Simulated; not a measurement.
## BaTiO3 (Barioperovskite, Amm2): free strain along c against strain, fitted and tested on a withheld row

System: BaTiO3 (Barioperovskite, Amm2), 3 O, 1 Ti and 1 Ba in the cell. From the study “BaTiO3 (Barioperovskite, Amm2): modes against biaxial strain in the (001) plane, that of a and b”.

Method: DFT LDA, scalar-relativistic, plane waves, PAW; PAW set soft_1. Settings shared by all rows: cutoff 420 eV. Spin-orbit coupling is left out, which can matter for the heavy elements here. The PAW files were made for PBE; the program adapts parts of them to the functional of the run, but their partial waves stay those of PBE, an approximation that was not tested in this session. Only the zone centre was solved, so an instability at another wavevector cannot show here.

Stress is positive in compression; energies are extrapolated to zero smearing, and E0 is that at rest; the axis is the normal of the plane; imaginary frequencies occur in the series; the edges not held and the atoms are relaxed in each cell.

Results; the value marked ? is withheld:

```
strain (%)  free strain along c (%)
        -4                    2.342
        -3                    1.669
        -2                    1.058
        -1                        ?
         0                    0.000
         1                   -0.454
         2                   -0.871
         3                   -1.254
         4                   -1.609
```

Choose a law, fit it, and give the withheld free strain along c (strain = -1 %).

**Law.** A free edge answers a strain in proportion at first, so a cubic holds the ratio and its change. In symbols, y = c0 + c1 x + c2 x² + c3 x³, both in %, with free strain along c in %.

**Fit.** Least squares on 8 rows gives c0 = 0.0017469, c1 = -0.47834, c2 = 0.022819 and c3 = -9.7229e-4.

```csv
strain (%),computed,fit,computed − fit
-4,2.342,2.3424,-0.0004
-3,1.669,1.6684,0.0006
-2,1.058,1.0575,0.0005
0,0.000,0.0017,-0.0017
1,-0.454,-0.4547,0.0007
2,-0.871,-0.8714,0.0004
3,-1.254,-1.2542,0.0002
4,-1.609,-1.6087,-0.0003
```

At zero strain the ratio is −c1 = 0.478, the biaxial relaxation ratio of this plane.

**Prediction.** At strain = -1 % the law predicts 0.5039 %. The computed value is 0.502 %, 0.0019 below the prediction (0.4 % of it). The row lies between fitted rows, so this is an interpolation. The miss is 2.4 times the rms residual of the fit, 0.0008.

Wall times in the study that this comes from, which may hold more runs than are used here (LDA, BaTiO3, 5 atoms, cutoff 420 eV), all on 8 threads of Arm Neoverse N1, shared host:

| run | k-mesh | runs | wall time |
| --- | --- | --- | --- |
| cell relaxation | 6×6×6 | 1 | 19 s |
| cell relaxation | 8×8×8 | 10 | 27 to 49 s each |
| DFPT phonons | 8×8×8 | 9 | 3.4 to 3.7 min each |

[Logs are printed without paths, hosts, clocks, repeated set-up lines and the standing remarks that a program may print on its own settings, such as how far it seeks lower states.]

[Hosts, paths, dates, database ids (printed as entryN), source tags and the programs' standing remarks are cut or masked in the printed files.]
